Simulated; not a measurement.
# Charge state −2 of O_i (6-fold void) in HfO2 (P2_1/c)

Aim: the structure, spin and electronic states of O_i (6-fold void) in HfO2 (P2_1/c) with charge −2. The model is a cell of 96 host atoms with 1 O put in.

Method: plane-wave PAW DFT, r2SCAN and PBEsol; relaxation and single points of a defect supercell at fixed charge in a uniform background.

## 1. Set-up

The cell holds 97 atoms: 32 Hf and 65 O. Its edges and angles: a = 10.229 Å, b = 10.363 Å, c = 10.593 Å, α = 90.0°, β = 99.5°, γ = 90.0°. It derives from HfO2 (space group P2_1/c). Nearest the centre at fractional (0.435, 0.235, 0.483): O97 at 0.00 Å, O11 at 2.00 Å, Hf15 at 2.02 Å, O19 at 2.02 Å, O60 at 2.04 Å, O22 at 2.13 Å, O69 at 2.21 Å, O5 at 2.58 Å. The cell carries charge −2.

The host's dielectric constants go in as inputs: principal values (4.69, 5.07, 5.10) for the electrons alone, principal values (14.94, 18.84, 20.97) with the ions, from a response run on this crystal (DFPT, PBEsol) at that run's own cell.

The cell's shortest repeat is 10.2 Å.

## 2. Relaxation, r2SCAN

Each atom starts 0.05 Å or so off its site in a random direction. Forces are taken at one point at (¼, ¼, ¼). The cell holds 2 electrons more than the neutral one, with a uniform background that keeps it neutral on the whole.

Contents of qm2.relax/input.yaml:

```yaml
crystal:
  lattice:
    - [5.1147261, 0.0, 0.00439019]
    - [0.0, 5.18131446, 0.0]
    - [-0.87521973, 0.0, 5.22383692]
  atoms:
    - { symbol: Hf, position: [0.27617736, 0.45817268, 0.70826145] }
    - { symbol: Hf, position: [0.72382264, 0.95817268, 0.79173855] }
    - { symbol: Hf, position: [0.72382264, 0.54182732, 0.29173855] }
    - { symbol: Hf, position: [0.27617736, 0.04182732, 0.20826145] }
    - { symbol: O, position: [0.44799702, 0.74237159, 0.97842199] }
    - { symbol: O, position: [0.55200298, 0.24237159, 0.52157801] }
    - { symbol: O, position: [0.55200298, 0.25762841, 0.02157801] }
    - { symbol: O, position: [0.44799702, 0.75762841, 0.47842199] }
    - { symbol: O, position: [0.06994267, 0.3334755, 0.34426316] }
    - { symbol: O, position: [0.93005733, 0.8334755, 0.15573684] }
    - { symbol: O, position: [0.93005733, 0.6665245, 0.65573684] }
    - { symbol: O, position: [0.06994267, 0.1665245, 0.84426316] }
  supercell: [2, 2, 2]
  defects:
    - { interstitial: { symbol: O, position: [0.434648, 0.235182, 0.483403] } }
total_charge: -2
basis:
  ecutwfc: 500
  xc_grid: 2
hamiltonian:
  xc: r2scan
  pseudopotentials: { kind: paw, paw: { folder: soft_1 } }
kpoints:
  mp_grid: { grid: [1, 1, 1], shift: [0.25, 0.25, 0.25] }
scf:
  occupations: { method: fixed }
  max_iter: 100
output:
  forces: true
  charged_corrections:
    epsilon: [[5.04, 0.0, 0.14], [0.0, 5.07, 0.0], [0.14, 0.0, 4.75]]
    static_epsilon: [[20.65, 0.0, 1.35], [0.0, 18.84, 0.0], [1.35, 0.0, 15.26]]
relax:
  f_tol: 0.02
  max_steps: 80
  random_displacement: { amplitude: 0.05, seed: 5896 }
checkpoint:
  write: "../qm2.relax.run"
  compress: false
  write_wavefunctions: true
  write_every: 100000
```

Launch:

```bash
> dft run input.yaml --threads 5 --pin off --max-ram 37683MiB --backend cuda --events-out ev --progress --plain --runs-dir out
```

Numbers of over 12 decimals in the logs are rounded to 6 here.

What it wrote:

```text
[... repeated set-up lines and file paths are left out, and long positions are rounded to six places ...]
Engine: dft, x86_64-unknown-linux-gnu
Pseudopotentials: kind: paw
Pseudopotential: Hf, paw, valence charge 26, recommended cutoff 500 eV (meta_gga), soft_1/Hf.paw
Pseudopotential: O, paw, valence charge 6, recommended cutoff 500 eV (meta_gga), soft_1/O.paw
Functional definition: r2SCAN
  parameter k0 = 0.174
  parameter k1 = 0.065
  parameter a1 = 4.9479
  exchange = r2scan_x(k0 = k0, k1 = k1, a1 = a1)
  correlation = r2scan_c
device memory: the entry about to start is reckoned to put 7.4 GiB on a device that reports 72.1 GiB free
GPU FFT provider: cuFFT
GPU libraries: cuBLAS 13.8.2, cuFFT 12.4.0, cuSOLVER 12.3.4
Crystal: 97 atoms, lattice volume = 1107.655 Å³
Basis set: ecut = 500 eV, 28081 PW (Γ), exchange–correlation on 150×160×160 points (8 copies of the dense FFT grid, shifted against one another)
Bands: 735, of which v1, the nominal top of the filled ones, is band 612 counted from 1 (611 counted from 0)
Symmetry: 1 space group operations
k-points: 1
Non-local potential: Hf, projectors of the file, l = 0: 3, l = 1: 2, l = 2: 2, l = 3: 3
Non-local potential: O, projectors of the file, l = 0: 2, l = 1: 2, l = 2: 1
PAW form: soft (Blöchl's): semilocal exchange-correlation on the pseudo side does not see the compensation charge
PAW frozen core: Hf, regenerated for the run's functional (the file was generated under x = pbe(κ = 0.804, μ = 0.219515), c = pbe(β = 0.066725))
PAW frozen core: O, regenerated for the run's functional (the file was generated under x = pbe(κ = 0.804, μ = 0.219515), c = pbe(β = 0.066725))
PAW one-centre angular grid: Hf, 974 points (default); XC on 224 Gauss nodes
PAW one-centre angular grid: O, 302 points (default); XC on 160 Gauss nodes
Initial density: superposition of atomic densities (chi_scale 0.1, normalization cell, long waves kept (reshape's long-wave potential 0.38 eV rms))
Initial wavefunctions: pseudopotential atomic-orbital guess
GPU buffer pool allocated for 480000 grid points (all kernels)
GPU transforms: local potential: pruned to the plane-wave sphere, on 75×75×80; band sums: pruned to the plane-wave sphere, on 75×80×80
Functional: x = r2scan, c = r2scan; τ floored in thin density (d = 2e-4 eV/Å³)
SCF iter   1: F=—  HF=-540603.657647 eV  |F-HF|=—  |Δ(HF+E_count)|=         —  Δρ=1.03e-1  dr2=1.58e2  dr2_τ=7.04e0  ethr=3.10e-3  ⟨swp⟩=4.0  Hψ=1993  notcnv=0  defer=115
preconditioner: auto → Resta (q_TF=auto, 2.774 Å⁻¹)  ε∞=4.7  [insulator: Δε(μ)=0.128 eV  Ē_g=19.860 eV  n_scr=414 (ndim 8)  ℏωp=38.0 eV  f_vac=0.008  ε∞_Penn≈4.7]
SCF iter   2: F=—  HF=-540609.246436 eV  |F-HF|=—  |Δ(HF+E_count)|=    5.59e0  Δρ=7.78e-2  dr2=7.28e1  dr2_τ=7.79e0  ethr=3.10e-3  ⟨swp⟩=3.0  Hψ=1929  notcnv=0  defer=115
SCF iter   3: F=—  HF=-540597.281198 eV  |F-HF|=—  |Δ(HF+E_count)|=    1.20e1  Δρ=4.21e-2  dr2=2.42e1  dr2_τ=6.88e-1  ethr=3.10e-3  ⟨swp⟩=4.0  Hψ=1311  notcnv=0  defer=118
SCF iter   4: F=—  HF=-540611.828337 eV  |F-HF|=—  |Δ(HF+E_count)|=    1.45e1  Δρ=9.19e-2  dr2=2.24e2  dr2_τ=6.42e0  ethr=1.98e-3  ⟨swp⟩=3.0  Hψ=1516  notcnv=0  defer=119  recentre
SCF iter   5: F=—  HF=-540595.073976 eV  |F-HF|=—  |Δ(HF+E_count)|=    1.68e1  Δρ=1.28e-2  dr2=1.43e0  dr2_τ=1.40e-1  ethr=1.98e-3  ⟨swp⟩=3.0  Hψ=1246  notcnv=0  defer=118
SCF iter   6: F=—  HF=-540595.788851 eV  |F-HF|=—  |Δ(HF+E_count)|=   7.15e-1  Δρ=1.78e-2  dr2=6.94e0  dr2_τ=2.63e-1  ethr=1.17e-4  ⟨swp⟩=3.0  Hψ=1823  notcnv=0  defer=118
SCF iter   7: F=—  HF=-540595.129078 eV  |F-HF|=—  |Δ(HF+E_count)|=   6.60e-1  Δρ=9.04e-3  dr2=2.57e0  dr2_τ=4.96e-2  ethr=1.17e-4  ⟨swp⟩=3.0  Hψ=1241  notcnv=0  defer=121
SCF iter   8: F=—  HF=-540594.908809 eV  |F-HF|=—  |Δ(HF+E_count)|=   2.20e-1  Δρ=3.63e-3  dr2=3.75e-1  dr2_τ=5.61e-3  ethr=1.17e-4  ⟨swp⟩=2.0  Hψ=1238  notcnv=0  defer=121
SCF iter   9: F=—  HF=-540594.892093 eV  |F-HF|=—  |Δ(HF+E_count)|=   1.67e-2  Δρ=2.92e-3  dr2=8.29e-2  dr2_τ=1.67e-3  ethr=3.07e-5  ⟨swp⟩=3.0  Hψ=624  notcnv=0  defer=121
SCF iter  10: F=—  HF=-540594.886339 eV  |F-HF|=—  |Δ(HF+E_count)|=   5.75e-3  Δρ=1.25e-3  dr2=1.42e-2  dr2_τ=9.97e-4  ethr=6.77e-6  ⟨swp⟩=3.0  Hψ=1203  notcnv=0  defer=121
SCF iter  11: F=—  HF=-540594.881071 eV  |F-HF|=—  |Δ(HF+E_count)|=   5.27e-3  Δρ=3.87e-3  dr2=2.62e-1  dr2_τ=8.26e-3  ethr=1.16e-6  ⟨swp⟩=3.0  Hψ=1819  notcnv=0  defer=121  recentre
SCF iter  12: F=—  HF=-540594.877565 eV  |F-HF|=—  |Δ(HF+E_count)|=   3.51e-3  Δρ=4.29e-4  dr2=7.73e-3  dr2_τ=2.41e-4  ethr=1.16e-6  ⟨swp⟩=3.0  Hψ=1052  notcnv=0  defer=121
SCF iter  13: F=—  HF=-540594.877831 eV  |F-HF|=—  |Δ(HF+E_count)|=   2.66e-4  Δρ=2.59e-4  dr2=2.28e-3  dr2_τ=2.53e-5  ethr=6.31e-7  ⟨swp⟩=2.0  Hψ=1156  notcnv=0  defer=119
SCF iter  14: F=—  HF=-540594.877766 eV  |F-HF|=—  |Δ(HF+E_count)|=   6.48e-5  Δρ=2.70e-4  dr2=1.23e-3  dr2_τ=5.18e-5  ethr=1.86e-7  ⟨swp⟩=3.0  Hψ=1039  notcnv=0  defer=119
SCF iter  15: F=—  HF=-540594.877732 eV  |F-HF|=—  |Δ(HF+E_count)|=   3.47e-5  Δρ=1.07e-4  dr2=1.84e-4  dr2_τ=2.67e-6  ethr=1.00e-7  ⟨swp⟩=2.0  Hψ=621  notcnv=0  defer=119
SCF iter  16: F=-540594.877725 eV  HF=-540594.877727 eV  |F-HF|=1.87e-6  |Δ(HF+E_count)|=   4.40e-6  Δρ=1.28e-5  dr2=2.40e-6  dr2_τ=5.72e-7  ethr=8.17e-10  ⟨swp⟩=3.0  Hψ=2575  notcnv=0
SCF 1 converged in 16 iterations: F = -540594.877725 eV  dr2 = 2.40e-6
  greatest PAW one-centre occupation: 0.999 electrons in one spin orbital (limit 2), on the Hf atom at site 25 (counted from 0), in its partial waves of l = 3
relax step   1: F+E_penalty+E_count = -540594.87772534 eV  Δ(F+E_penalty+E_count) = +0.000e0 eV  max|allowed force component| = 5.063e0 eV/Å  Δτ_max = 0.0000 Å  (16 SCF iters, dr2 threshold 1.00e-5 eV, accepted)
[... the SCF cycles and remarks between the steps are left out from here to the last step ...]
relax step   2: F+E_penalty+E_count = -540601.24686569 eV  Δ(F+E_penalty+E_count) = -6.369e0 eV  max|allowed force component| = 2.729e0 eV/Å  Δτ_max = 0.1949 Å  (7 SCF iters, dr2 threshold 1.00e-4 eV, accepted)
relax step   3: F+E_penalty+E_count = -540603.41970979 eV  Δ(F+E_penalty+E_count) = -2.173e0 eV  max|allowed force component| = 1.494e0 eV/Å  Δτ_max = 0.1966 Å  (7 SCF iters, dr2 threshold 1.00e-4 eV, accepted)
relax step   4: F+E_penalty+E_count = -540604.40142880 eV  Δ(F+E_penalty+E_count) = -9.817e-1 eV  max|allowed force component| = 1.063e0 eV/Å  Δτ_max = 0.2000 Å  (6 SCF iters, dr2 threshold 1.00e-4 eV, accepted)
relax step   5: F+E_penalty+E_count = -540604.99436702 eV  Δ(F+E_penalty+E_count) = -5.929e-1 eV  max|allowed force component| = 4.985e-1 eV/Å  Δτ_max = 0.2000 Å  (7 SCF iters, dr2 threshold 1.00e-4 eV, accepted)
relax step   6: F+E_penalty+E_count = -540605.09911984 eV  Δ(F+E_penalty+E_count) = -1.048e-1 eV  max|allowed force component| = 1.250e-1 eV/Å  Δτ_max = 0.1389 Å  (6 SCF iters, dr2 threshold 5.47e-5 eV, accepted)
relax step   7: F+E_penalty+E_count = -540605.10407049 eV  Δ(F+E_penalty+E_count) = -4.951e-3 eV  max|allowed force component| = 6.008e-2 eV/Å  Δτ_max = 0.0391 Å  (7 SCF iters, dr2 threshold 9.83e-7 eV, accepted)
SCF iter   1: F=—  HF=-540605.094187 eV  |F-HF|=—  |Δ(HF+E_count)|=         —  Δρ=5.95e-4  dr2=1.95e-3  dr2_τ=2.84e-2  ethr=1.49e-6  ⟨swp⟩=5.0  Hψ=1701  notcnv=0  defer=121
SCF iter   2: F=—  HF=-540605.098169 eV  |F-HF|=—  |Δ(HF+E_count)|=   3.98e-3  Δρ=3.09e-4  dr2=4.92e-4  dr2_τ=5.39e-5  ethr=1.60e-7  ⟨swp⟩=2.0  Hψ=1430  notcnv=0  defer=121
SCF iter   3: F=—  HF=-540605.097966 eV  |F-HF|=—  |Δ(HF+E_count)|=   2.04e-4  Δρ=7.95e-5  dr2=3.79e-5  dr2_τ=5.85e-6  ethr=4.02e-8  ⟨swp⟩=2.0  Hψ=1212  notcnv=0  defer=120
SCF iter   4: F=—  HF=-540605.105196 eV  |F-HF|=—  |Δ(HF+E_count)|=   7.23e-3  Δρ=2.98e-5  dr2=7.25e-6  dr2_τ=1.02e-6  ethr=3.10e-9  ⟨swp⟩=2.0  Hψ=1228  notcnv=0  defer=119
SCF iter   5: F=—  HF=-540605.105194 eV  |F-HF|=—  |Δ(HF+E_count)|=   2.00e-6  Δρ=1.05e-5  dr2=8.27e-7  dr2_τ=1.24e-7  ethr=5.93e-10  ⟨swp⟩=3.0  Hψ=1240  notcnv=0  defer=119
SCF iter   6: F=—  HF=-540605.105194 eV  |F-HF|=—  |Δ(HF+E_count)|=   1.60e-7  Δρ=5.69e-6  dr2=2.38e-7  dr2_τ=2.17e-8  ethr=6.76e-11  ⟨swp⟩=3.0  Hψ=1240  notcnv=0  defer=119
SCF iter   7: F=-540605.105194 eV  HF=-540605.105194 eV  |F-HF|=5.94e-9  |Δ(HF+E_count)|=   8.48e-8  Δρ=2.65e-6  dr2=5.63e-8  dr2_τ=8.43e-9  ethr=8.17e-12  ⟨swp⟩=5.0  Hψ=2606  notcnv=0
SCF 8 converged in 7 iterations: F = -540605.105194 eV  dr2 = 5.63e-8
relax step   8: F+E_penalty+E_count = -540605.10519415 eV  Δ(F+E_penalty+E_count) = -1.124e-3 eV  max|allowed force component| = 8.419e-3 eV/Å  Δτ_max = 0.0099 Å  (7 SCF iters, accepted)
NSCF: frozen V_eff on 1 k-points
the band table was solved once a step of the walk had ended and its energy, with any forces and stress, was formed, with the checks that follow a solve (3036 applications of the Hamiltonian). They found nothing against the state; [...]
iter 1 solved again at ethr=4.61e-12 eV; its pass at ethr=3.10e-3 eV (dr2=5.64e-8 eV) is discarded
SCF iter   1: F=—  HF=-540605.105194 eV  |F-HF|=—  |Δ(HF+E_count)|=         —  Δρ=2.65e-6  dr2=5.63e-8  dr2_τ=8.43e-9  ethr=4.61e-12  ⟨swp⟩=2.0  Hψ=2653  notcnv=0
SCF iter   2: F=-540605.105194 eV  HF=-540605.105194 eV  |F-HF|=5.47e-9  |Δ(HF+E_count)|=   7.10e-9  Δρ=1.20e-6  dr2=1.44e-8  dr2_τ=1.27e-9  ethr=4.60e-12  ⟨swp⟩=4.0  Hψ=2170  notcnv=0
SCF 9 converged in 2 iterations: F = -540605.105194 eV  dr2 = 1.44e-8
NSCF: frozen V_eff on 1 k-points
the band table was solved once a step of the walk had ended and its energy, with any forces and stress, was formed, with the checks that follow a solve (2279 applications of the Hamiltonian). They found nothing against the state; [...]
SCF converged after 2 iterations
Free energy (F): -540605.105194 eV
Harris-Foulkes:  -540605.105194 eV  (|F-HF|=5.47e-9)
Internal energy: -540605.105194 eV  (E = F + TS)
E sigma→0 (E₀):  -540605.105194 eV
Fermi energy:    13.131351 eV
--- Per-component energies (eV) ---
  E_band       = -2101.769585
  E_kinetic    = 24077.205218
  E_local      = -236072.820180  (includes V_loc(G=0)·N_el)
  E_nonlocal   = 5332.033935
  E_hartree    = 112253.819362
  E_xc         = -12725.990871
  E_vxc        = -15681.720297  (∫ρ·V_xc dr)
  E_paw        = -257878.423898  (= ΣΔE_a)
  E_vpaw       = -5132.505525  (= ΣTr[D̂ρ^β])
  E_aug_tail   = 0.020364  (compensation charges beyond the density's cutoff)
  E_vtau       = 868.379808  (kinetic-family band-sum trace: ∫τ·v_τ [+ j·A + Jᵃ·Aᵃ] dr)
  E_ewald      = -175599.162683
  E_core_change = 8.213559  (= ΣΔE_core)
  E_smearing   = -0.000000  (= −TS)
  E_closure    = 0.000000  (closes the sum)
  E_deformation_potential = -44.557444  (in the stress; not in F)
  Σ components = -540605.105194   (vs F -540605.105194, Δ=0.00e0)
--- Forces (eV/Å), atoms counted from 1 ---
  atom   1  Hf    -0.00110935    -0.00000228    -0.00268161
  atom   2  Hf    -0.00650598     0.00623457     0.00738072
  [... 2 atoms left out ...]
  atom   5  O      0.00199219    -0.00444214    -0.00155986
  [... 5 atoms left out ...]
  atom  11  O      0.00198041     0.00531762    -0.00593099
  [... 3 atoms left out ...]
  atom  15  Hf     0.00281982     0.00143357    -0.00331117
  [... 3 atoms left out ...]
  atom  19  O     -0.00020447    -0.00083106     0.00028959
  [... 2 atoms left out ...]
  atom  22  O      0.00185300    -0.00290487    -0.00416927
  [... 26 atoms left out ...]
  atom  49  Hf    -0.00136982     0.00323172     0.00843477
  [... 10 atoms left out ...]
  atom  60  O     -0.00123913    -0.00147966     0.00168591
  [... 8 atoms left out ...]
  atom  69  O      0.00272124    -0.00320375     0.00040777
  [... 27 atoms left out ...]
  atom  97  O     -0.00055178    -0.00083939     0.00396477
  max |Σ_I F_I| component: 1.09e-3 eV/Å
--- Charged-cell corrections in eV (Makov–Payne, q = -2.000 e, ε = [[20.650, 0.000, 1.350], [0.000, 18.840, 0.000], [1.350, 0.000, 15.260]]) ---
  F (periodic)     = -540605.105194  (uncorrected; the corrections below are reported, never added to it)
  E_corr1          = +0.434053  (monopole, q²α_M/2ε̄L, of the cell on which ε is isotropic)
  F Makov-Payne    = -540604.671141  (F + E_corr1; no measured alignment; for a localised charge, not one spread in a band: unchecked)
  no potential alignment in this run, which stands beside a crystal: run the host's input off dft write-host-input, and read the two finished runs by dft place-levels (neither reads a slab, a wire or a sheet, whose cell leaves a vacuum)
--- Band table (eV) ---
  k-point 0: bands = ["-49.4639", "-49.3825", "-49.3696", "-49.3653", [... 727 left out ...] "21.9567", "21.9887", "22.0475", "22.1137"]
--- Relaxed structure (8 steps of the walk, 8 accepted, 0 SCFs on fresh bases) ---
  F+E_penalty+E_count = -540605.10519415 eV   max|allowed force component| = 8.419e-3 eV/Å
  atoms:
    - { symbol: Hf, position: [0.141633, 0.227922, 0.354640] }
    - { symbol: Hf, position: [0.374842, 0.470044, 0.399507] }
    [... 2 atoms left out ...]
    - { symbol: O, position: [0.218038, 0.374292, 0.486351] }
    [... 5 atoms left out ...]
    - { symbol: O, position: [0.488603, 0.397964, 0.270287] }
    [... 3 atoms left out ...]
    - { symbol: Hf, position: [0.373140, 0.271359, 0.629140] }
    [... 3 atoms left out ...]
    - { symbol: O, position: [0.269618, 0.122976, 0.508587] }
    [... 2 atoms left out ...]
    - { symbol: O, position: [0.454400, 0.450135, 0.604123] }
    [... 26 atoms left out ...]
    - { symbol: Hf, position: [0.607474, 0.243919, 0.361739] }
    [... 10 atoms left out ...]
    - { symbol: O, position: [0.545524, 0.063650, 0.415411] }
    [... 8 atoms left out ...]
    - { symbol: O, position: [0.540509, 0.161409, 0.672647] }
    [... 27 atoms left out ...]
    - { symbol: O, position: [0.444305, 0.281034, 0.448031] }
```

Wall time 21 s (1 × NVIDIA H100 80GB HBM3 with 5 threads of AMD EPYC 7R13 (Zen 3), shared host); peak memory 2.7 GiB; 33 s of CPU time.

Step by step:

```
step  energy less that of the first step (eV)  largest force component (eV/Å)
   1                                   0.0000                          5.0631
   2                                  -6.3691                          2.7292
   3                                  -8.5420                          1.4938
   4                                  -9.5237                          1.0626
   5                                 -10.1166                          0.4985
   6                                 -10.2214                          0.1250
   7                                 -10.2263                          0.0601
   8                                 -10.2275                          0.0084
```

The atoms that moved most (Å, from the sites as typed, ahead of the random displacement, the mean shift of all atoms taken out):

```csv
atom,dx,dy,dz,length
O11,0.343,0.664,-0.600,0.958
O97,0.162,0.468,-0.368,0.617
O22,-0.154,0.339,0.275,0.463
O10,0.110,-0.208,-0.351,0.423
Hf49,-0.326,0.147,0.080,0.366
O60,0.121,-0.210,-0.069,0.252
Hf15,0.145,-0.002,-0.174,0.226
O93,0.073,0.152,0.021,0.170
```

The largest force component ends at 0.0084 eV/Å, within the tolerance of 0.02 eV/Å. The energy fell by 10.23 eV, counted from the randomly displaced start.

Neighbours of O97 at the end:

| atom | distance (Å) |
| --- | --- |
| Hf49 | 2.067 |
| Hf2 | 2.118 |
| Hf15 | 2.163 |
| O11 | 2.345 |
| O22 | 2.400 |
| O60 | 2.527 |
| O19 | 2.582 |
| O5 | 2.601 |

[end of part 1 of 2]

[Logs are printed without paths, hosts, clocks, repeated set-up lines and the standing remarks that a program may print on its own settings, such as how far it seeks lower states.]

[Hosts, paths, dates, database ids (printed as entryN), source tags and the programs' standing remarks are cut or masked in the printed files.]

[A defect's name tells the site on which it was built; relaxed atoms can leave that site.]

[For some hosts the program warned that the k-mesh of the response run may be too coarse for force constants and the static dielectric constant; such warnings are not shown here.]
